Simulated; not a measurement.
# H_F in BaLiF3 (Pm-3m), charge +1, part 2 of 2

Wanted: the geometry of H_F at charge +1 in BaLiF3 (Pm-3m), and the states that it brings. We take a cell of 80 host atoms with 1 F taken out and 1 H put in.

Plane-wave PAW DFT, r2SCAN; relaxation and single points of a defect supercell at fixed charge in a uniform background.

So far: The structure; Relaxing the atoms, r2SCAN.

## 3. Single point on the relaxed structure

Level of this step: plane-wave PAW DFT, r2SCAN; single point of a charged defect supercell on the structure relaxed with r2SCAN.

This run also reports how far each state near the gap is spread, and the spin density at the nuclei.

Contents of qp1_M1.point/input.yaml:

```yaml
crystal:
  checkpoint: "../qp1_M1.relax_smeared.run"
  host: checkpoint
total_charge: 1
basis:
  ecutwfc: 500
  xc_grid: 2
hamiltonian:
  xc: r2scan
kpoints:
  mp_grid: { grid: [1, 1, 1] }
magnetization:
  spin_polarized: true
  initial_magnetization: 1
  spin_locking: { lock_magnetization: hard }
scf:
  occupations: { method: fermi_dirac, width: 0.01 }
  max_iter: 80
output:
  forces: true
  eigenvalues: true
  charged_corrections:
    epsilon: 2.69
    static_epsilon: 15.66
    defect_position: [0.5, 0.25, 0.75]
  eigenstates: { localisation: true }
  populations: true
  efg: {}
  band_densities: [{ bands: [v1, v1] }, { bands: [c1, c1] }]
  write_density: true
  write_potential: true
  volumetric_format: npy
  elf: true
checkpoint:
  read: "../qp1_M1.relax_smeared.run"
  write: "../qp1_M1.point.run"
  compress: false
  write_wavefunctions: false
  write_every: 100000
```

Launch:

```sh
dft run input.yaml --threads 4 --pin off --max-ram 7536MiB --backend cpu --events-out ev --progress --plain --runs-dir out
```

Numbers of over 12 decimals in the logs are rounded to 6 here.

The log of the run:

```text
[...]
crystal.checkpoint: the structure is that of <dir>, a `relax` run, at its step 6: its result, under r2scan at a charge of 1 e; 80 atoms read, 0 with a starting moment; crystal.structure_sha256 for this input is
Ba: output.efg is read without spin–orbit coupling, which moves field gradients at and beside such atoms by some per cent and up to a factor of two; PAW files take it under magnetization.noncollinear and magnetization.spin_orbit
[...]
Crystal: 80 atoms, lattice volume = 1010.205 Å³
Basis set: ecut = 500 eV, 25749 PW (Γ), exchange–correlation on 180×180×180 points (8 copies of the dense FFT grid, shifted against one another)
Bands: 349, of which v1, the nominal top of the filled ones, is band 269 counted from 1 (268 counted from 0)
Symmetry: 1 space group operations
[...]
k-points: 1
[...]
Stability of the state it starts from, as read at its close in the collinear treatment: not read, because the mixer in use, unlike msr1, does not test its closes by its own steps (another_mixer); its run was given moments
Starting moments: Σ|m| = 1 μB on 80 of 80 sites; this step starts from the density that it was given
[...]
SCF iter   1: F=—  HF=-136956.188725 eV  |F-HF|=—  |Δ(HF+E_count)|=         —  Δρ=9.59e-7 (↑9.52e-7 ↓9.59e-7)  dr2=1.37e-8  dr2_τ=7.08e-10  dr2_m=8.97e-12  M=1.000 μB ∫|m|=1.047 μB  β_m=1.20  ethr=8.09e-12  ⟨swp⟩=3.5  Hψ=1695  notcnv=0
[...]
SCF iter   2: F=-136956.188725 eV  HF=-136956.188725 eV  |F-HF|=7.25e-9  |Δ(HF+E_count)|=   6.05e-9  Δρ=7.05e-7 (↑7.04e-7 ↓7.05e-7)  dr2=8.13e-9  dr2_τ=3.87e-10  dr2_m=8.30e-13  M=1.000 μB ∫|m|=1.047 μB  ethr=2.55e-12  ⟨swp⟩=5.5  Hψ=2874  notcnv=0
SCF 1 converged in 2 iterations: F = -136956.188725 eV  dr2 = 8.13e-9
[...]
this state was not tested for a lower state beside it, because the mixer in use, unlike msr1, does not test its closes by its own steps (another_mixer; see scf.mixing.algorithm and scf.lower_state_search)
SCF converged after 2 iterations
Magnetization: 1.0000 μB (269.0000 up, 268.0000 down)
Absolute magnetization: 1.0472 μB (∫|ρ↑−ρ↓|, with the PAW one-centre terms)
[...]
Per-site moments (μB) at R_I (Å): [(4.60726743811834e-6, 1.148876), (5.065784886059376e-5, 1.152944), (7.859582225891058e-5, 0.815137), [... 77 left out ...]
Free energy (F): -136956.188725 eV
[...]
Internal energy: -136956.188725 eV  (E = F + TS)
E sigma→0 (E₀):  -136956.188725 eV
Fermi energy:    5.987751 (↑ 8.112884, ↓ 5.984772) eV
[...]
--- Forces (eV/Å), atoms counted from 1 ---
  atom   1  Ba    -0.00016569     0.00257664    -0.00271698
  atom   2  Ba     0.00325368     0.00093364    -0.00061085
  [... 5 atoms left out ...]
  atom   8  F     -0.00108924    -0.00037456     0.00175583
  [... 5 atoms left out ...]
  atom  14  Li     0.00581105     0.00017956     0.00044878
  [... 25 atoms left out ...]
  atom  40  F     -0.00142335     0.00226894    -0.00046228
  [... 8 atoms left out ...]
  atom  49  F     -0.00122637    -0.00175921    -0.00020114
  [... 3 atoms left out ...]
  atom  53  Li    -0.00640439     0.00024878     0.00027617
  [... 1 atom left out ...]
  atom  55  H      0.00014153    -0.00011585    -0.00007615
  [... 1 atom left out ...]
  atom  57  F      0.00124365    -0.00002245     0.00194040
  atom  58  F      0.00152096    -0.00021754    -0.00167607
  atom  59  F      0.00141249     0.00182512    -0.00019030
  [... 17 atoms left out ...]
  atom  77  F     -0.00163949    -0.00006341    -0.00179444
  [... 3 atoms left out ...]
  max |Σ_I F_I| component: 3.71e-3 eV/Å
--- PAW observables at the nuclei: V_zz in 10²¹ V/m², potentials from the cell's mean, atoms counted from 1 ---
  [... 14 lines on atoms farther from the defect left out ...]
  atom   8  F  V_zz =    +1.651882   η = 0.0784   by run symmetry: allowed
            electrostatic potential = -741.096433 V   contact ρ = 3119.673575 e/Å³   contact ρ_s (e/Å³): all electrons +0.060995, valence +0.097601
  [... 10 lines on atoms farther from the defect left out ...]
  atom  14  Li V_zz =    +0.129810   η = 0.0006   by run symmetry: allowed
[...]
atom  40  F  V_zz =    +1.650941   η = 0.0784   by run symmetry: allowed
[...]
atom  49  F  V_zz =    +1.652213   η = 0.0787   by run symmetry: allowed
[...]
atom  53  Li V_zz =    +0.129839   η = 0.0006   by run symmetry: allowed
[...]
atom  55  H  V_zz =    +0.009474   η = 0.0045   by run symmetry: allowed
[...]
atom  57  F  V_zz =    +1.652040   η = 0.0783   by run symmetry: allowed
[...]
atom  58  F  V_zz =    +1.652613   η = 0.0784   by run symmetry: allowed
[...]
atom  59  F  V_zz =    +1.651797   η = 0.0784   by run symmetry: allowed
[...]
atom  77  F  V_zz =    +1.651931   η = 0.0786   by run symmetry: allowed
[...]
--- Charged-cell corrections in eV (Makov–Payne, q = +1.000 e, ε = 2.690 of the electrons, 15.660 with the ions) ---
[...]
E_corr1          = +0.770441  (monopole, q²α_M/2εL)
  F Makov-Payne    = n/a  (the rows are of the electrons' constant alone; dft place-levels tells what screens the charge)
[...]
--- Band table (eV) ---
[...]
--- Löwdin populations: 80 sites ---
  site symbol       q [e]    m [muB]
     0     Ba      8.1316     0.0000
     1     Ba      8.1292     0.0002
  [... 5 atoms left out ...]
     7      F      7.7657     0.0148
  [... 5 atoms left out ...]
    13     Li      2.2884     0.0058
  [... 25 atoms left out ...]
    39      F      7.7657     0.0148
  [... 8 atoms left out ...]
    48      F      7.7657     0.0148
  [... 3 atoms left out ...]
    52     Li      2.2884     0.0058
  [... 1 atom left out ...]
    54      H      1.0156     0.8462
  [... 1 atom left out ...]
    56      F      7.7657     0.0148
    57      F      7.7657     0.0148
    58      F      7.7657     0.0148
  [... 17 atoms left out ...]
    76      F      7.7657     0.0148
  [... 3 atoms left out ...]
  spilling = 0.007385 (of n_electrons = 537.000000)
--- Band densities, each state counted as filled ---
  window                                       electrons  max residual (eV)  cut levels
  bands: [v1, v1]                    1.000000 + 1.000000             2.5e-4           1
  bands: [c1, c1]                    1.000000 + 1.000000             9.7e-6           0
```

It took 26 s on 4 threads of Intel Xeon 6975P-C (Granite Rapids), shared host; peak memory 3.1 GiB.

States next to the filling edge at the first k-point, on the run's own zero (eigenstates.tsv). The participation number counts the atoms that a state is spread over, of 80; bands count from 0.

```csv
spin,band,energy (eV),occupation,participation,largest share on,share
down,262,4.285,1.00,23.6,F35,0.06
down,263,4.298,1.00,30.1,F36,0.06
down,264,4.320,1.00,26.1,F46,0.08
down,265,4.400,1.00,39.2,F25,0.06
down,266,4.415,1.00,45.0,F29,0.03
down,267,4.415,1.00,45.0,F7,0.03
down,268,7.547,0.00,1.9,H55,0.72
down,269,11.804,0.00,42.4,Ba2,0.04
down,270,11.879,0.00,42.9,Ba2,0.04
down,271,13.069,0.00,37.1,H55,0.06
down,272,13.069,0.00,37.1,H55,0.06
up,263,4.285,1.00,22.7,F28,0.06
up,264,4.297,1.00,29.3,F46,0.06
up,265,4.314,1.00,25.5,F46,0.08
up,266,4.398,1.00,38.5,F25,0.07
up,267,4.413,1.00,44.2,F29,0.03
up,268,4.413,1.00,44.1,F7,0.03
up,269,11.805,0.00,42.4,Ba2,0.04
up,270,11.865,0.00,42.8,Ba2,0.04
up,271,12.982,0.00,27.3,H55,0.10
up,272,12.982,0.00,27.3,H55,0.10
up,273,13.195,0.00,40.2,Ba1,0.05
```

Under r2SCAN at the zone centre alone, the highest filled state is spin down, spread over 45 of 80 atoms, and the lowest empty one, 3.13 eV above it, is spin down, spread over 2 of 80 atoms.

Valence electrons by atom (Löwdin), nearest atoms first, with the excess over far atoms of the same element, which can also hold differences between inequivalent host sites (the log counts sites from 0):

| atom | distance from the centre (Å) | electrons | excess |
| --- | --- | --- | --- |
| H55 | 0.00 | 1.016 | - |
| Li14 | 2.17 | 2.288 | -0.003 |
| Li53 | 2.17 | 2.288 | -0.003 |
| F8 | 2.69 | 7.766 | -0.007 |
| F40 | 2.69 | 7.766 | -0.007 |
| F49 | 2.69 | 7.766 | -0.007 |
| F77 | 2.69 | 7.766 | -0.007 |
| F57 | 2.69 | 7.766 | -0.007 |

The largest moments in the atoms' spheres: H55 0.68, F49 0.02, F58 0.02, F77 0.02, F8 0.02, F60 0.02 μB.

Contact couplings A = (2/3) μ0 ge μB gN μN ρs / (2S h), for each element's most abundant magnetic isotope:

```csv
atom,isotope,distance from the centre (Å),contact spin density (e/Å³),A (MHz)
H55,1H,0.00,2.12,1406.9
F49,19F,2.69,0.0611,38.1
F58,19F,2.69,0.0611,38.1
F77,19F,2.69,0.0610,38.1
F8,19F,2.69,0.0610,38.0
F60,19F,2.69,0.0610,38.0
F57,19F,2.69,0.0610,38.0
F40,19F,2.69,0.0610,38.0
F59,19F,2.69,0.0610,38.0
Ba52,137Ba,2.94,0.150,11.1
```

Spin density in the ac plane at fractional y = 0.250, through the centre, with atoms of Ba and F and H within 0.45 Å of it.

Ten even steps from '_' (-0.02 × 1e-1 e/Å³) to '@' (8.71 × 1e-1 e/Å³), each cell a mean:
```
________________________________________________________________
________________________________________________________________
________________________________________________________________
________________________________________________________________
____________________________::--::______________________________
____________________________::%%@@--..__________________________
____________________________..--##++..__________________________
________________________________......__________________________
________________________________________________________________
________________________________________________________________
________________________________________________________________
________________________________________________________________
________________________________________________________________
________________________________________________________________
________________________________________________________________
________________________________________________________________
________________________________________________________________
________________________________________________________________
________________________________________________________________
________________________________________________________________
________________________________________________________________
________________________________________________________________
________________________________________________________________
________________________________________________________________
```
Columns run along a (11.3 Å), rows up along c (11.3 Å). Atoms in or near the plane, at fractional coordinates: Ba at (0.25, 0.25), F at (0.00, 0.25), F at (0.26, 0.99), F at (0.00, 0.00), Ba at (0.24, 0.75), F at (0.00, 0.75), F at (0.25, 0.50), F at (0.00, 0.50), Ba at (0.75, 0.25), F at (0.50, 0.25), F at (0.75, 0.00), F at (0.50, 0.99), Ba at (0.76, 0.75), H at (0.50, 0.75) and more.

Valence density in the ac plane at fractional y = 0.250, through the centre, with atoms of Ba and F and H within 0.45 Å of it. It is the smooth field of the valence electrons, not physical close to the nuclei.

Ten steps, logarithmic in the rise over the least value, from '0' (0 e/Å³) to '9' (11 e/Å³), each cell a mean:
```
98520147996311589852014798520147
55420013665310146652001355420013
11111211222100001221112211110000
10013444310000000000234442100233
63113555542000222000245555311367
97423553454200244300145434532369
98521454455310124310024544542147
55420134555310001110002455543113
11110012333211100000001123332100
10000233211012442100134321111232
63101367631013687410247874101367
97410369974102699841137997300369
98520147985200368752014787410147
55420013554200023431001244310013
11111221111100000011112111000000
10012444320002221001244432000222
64113555543113676411355554311367
97412454355313699741245335531369
98521355445421479852135544542147
55420124555420135542012455542012
11110001233210001111001233331000
10000122111011211000023321111233
64100246531013565200136764101367
97410268974113699730036997410369
```
Columns run along a (11.3 Å), rows up along c (11.3 Å). Atoms in or near the plane, at fractional coordinates: Ba at (0.25, 0.25), F at (0.00, 0.25), F at (0.26, 0.99), F at (0.00, 0.00), Ba at (0.24, 0.75), F at (0.00, 0.75), F at (0.25, 0.50), F at (0.00, 0.50), Ba at (0.75, 0.25), F at (0.50, 0.25), F at (0.75, 0.00), F at (0.50, 0.99), Ba at (0.76, 0.75), H at (0.50, 0.75) and more.

ELF in the ac plane at fractional y = 0.250, through the centre, with atoms of Ba and F and H within 0.45 Å of it. It is the smooth field of the valence electrons, not physical close to the nuclei.

Values in units of 1e-1, 13 rows by 16 columns, each cell a mean:
```
7.4 5.7 0.9 5.5 7.1 6.7 1.5 6.2 7.2 6.0 1.0 5.2 7.3 6.0 1.0 5.5
2.0 1.5 4.1 4.5 3.2 3.2 1.1 2.1 3.3 2.2 2.9 4.9 3.3 1.6 1.0 2.1
6.2 2.2 8.0 5.3 6.8 3.6 3.5 9.5 7.4 1.6 7.0 6.6 5.9 4.9 3.6 7.6
7.2 5.2 4.5 5.4 4.0 8.0 2.2 7.8 9.9 5.9 3.5 7.0 2.9 7.7 3.1 6.3
3.6 3.0 0.7 3.5 6.5 6.1 1.3 2.1 3.6 2.4 1.4 2.9 5.8 6.9 2.2 1.2
4.9 0.9 3.7 6.8 4.5 1.0 3.8 7.5 6.0 1.3 5.2 7.4 5.0 1.0 3.1 6.9
7.0 5.0 2.3 7.2 7.0 5.2 2.0 7.0 7.2 5.1 2.5 7.0 7.4 4.5 2.4 7.2
5.4 4.0 1.0 2.7 5.1 4.5 0.5 1.7 4.4 3.1 1.0 2.4 4.3 3.1 0.4 2.3
3.0 0.9 6.9 7.7 5.7 1.4 2.8 5.8 3.3 1.0 6.9 7.9 5.8 1.4 3.1 5.7
6.9 3.7 6.2 4.3 3.2 6.7 3.1 7.4 7.0 3.7 6.2 4.4 3.3 6.7 3.1 7.4
7.0 5.6 1.5 6.5 6.8 8.3 2.6 3.9 7.0 5.4 1.5 6.4 6.5 8.3 2.4 3.7
2.0 0.9 1.1 2.8 3.0 2.9 1.3 2.6 1.5 0.7 1.9 3.7 3.3 2.9 1.7 3.6
6.9 2.9 3.1 7.7 6.8 2.7 3.6 7.6 6.8 2.3 4.0 7.6 6.8 2.7 3.7 7.6
```
Columns run along a (11.3 Å), rows up along c (11.3 Å). Atoms in or near the plane, at fractional coordinates: Ba at (0.25, 0.25), F at (0.00, 0.25), F at (0.26, 0.99), F at (0.00, 0.00), Ba at (0.24, 0.75), F at (0.00, 0.75), F at (0.25, 0.50), F at (0.00, 0.50), Ba at (0.75, 0.25), F at (0.50, 0.25), F at (0.75, 0.00), F at (0.50, 0.99), Ba at (0.76, 0.75), H at (0.50, 0.75) and more.

From the caveats of place-levels on the r2SCAN run of this state at the zone centre alone, each cut to its opening words:

- charge +1 (1 μB): its only k-point is the zone centre, where a defect's energies can be off by tenths of an eV or more
- charge +1 (1 μB): its alignment with the host at atomic sites is doubtful: the mean over the far sites moves by -0.0699 eV from their farther parts to their nearer, more than [...]
- charge +1 (1 μB): flagged: stability check not made

## 4. Results

```json
{"charge": "+1", "total moment": "1.00 μB, locked in the input", "energy gained in the first finished relaxation of this state as set up": "1.46 eV, from the randomly displaced start", "largest displacement from the ideal sites": "0.18 Å", "neighbours of H55": "Li 2.17, Li 2.17, F 2.69, F 2.69, F 2.69, F 2.69, F 2.69, F 2.69, F 2.69, F 2.69 Å", "move of H55 off its site": "0.00 Å", "highest filled state at the first k-point": "spin down, spread over 45 of 80 atoms", "lowest empty state at the first k-point": "3.13 eV above it, spin down, spread over 2 of 80 atoms", "largest moment in an atom's sphere": "0.68 μB on H55", "largest contact hyperfine coupling": "1407 MHz (1H, H55)"}
```

**Reading.** At charge +1 the cell relaxes by 1.46 eV from its start (a figure that depends in part on that start) in its first finished relaxation; after the last one (r2SCAN) atoms stand up to 0.18 Å from the ideal sites; at the first k-point the highest filled state is spread over 45 of 80 atoms and the lowest empty one lies 3.13 eV above it. place-levels (r2SCAN) holds charge +1 at 1 μB. The energy fell by 1.458 eV from the randomly displaced start; against the sites as typed, Li14 ends farthest off, by 0.18 Å, once the mean shift is taken out. Against a neutral run at the same places, place-levels reads the difference in charge as narrow (0.00 Å where it is widest against the cell, wide from 1.59 Å); the carrier so read can be that of either run. What this leaves open: sampling at the zone centre alone can move energies of charged and open-shell states by tenths of an eV or more in cells of this size; r2SCAN makes the gap too small and tends to spread out bound carriers; spin–orbit coupling, which can matter with heavy atoms, is left out.

[Logs are printed without paths, hosts, clocks, repeated set-up lines and the standing remarks that a program may print on its own settings, such as how far it seeks lower states.]

[Hosts, paths, dates, database ids (printed as entryN), source tags and the programs' standing remarks are cut or masked in the printed files.]

[A defect's name tells the site on which it was built; relaxed atoms can leave that site.]

[For some hosts the program warned that the k-mesh of the response run may be too coarse for force constants and the static dielectric constant; such warnings are not shown here.]
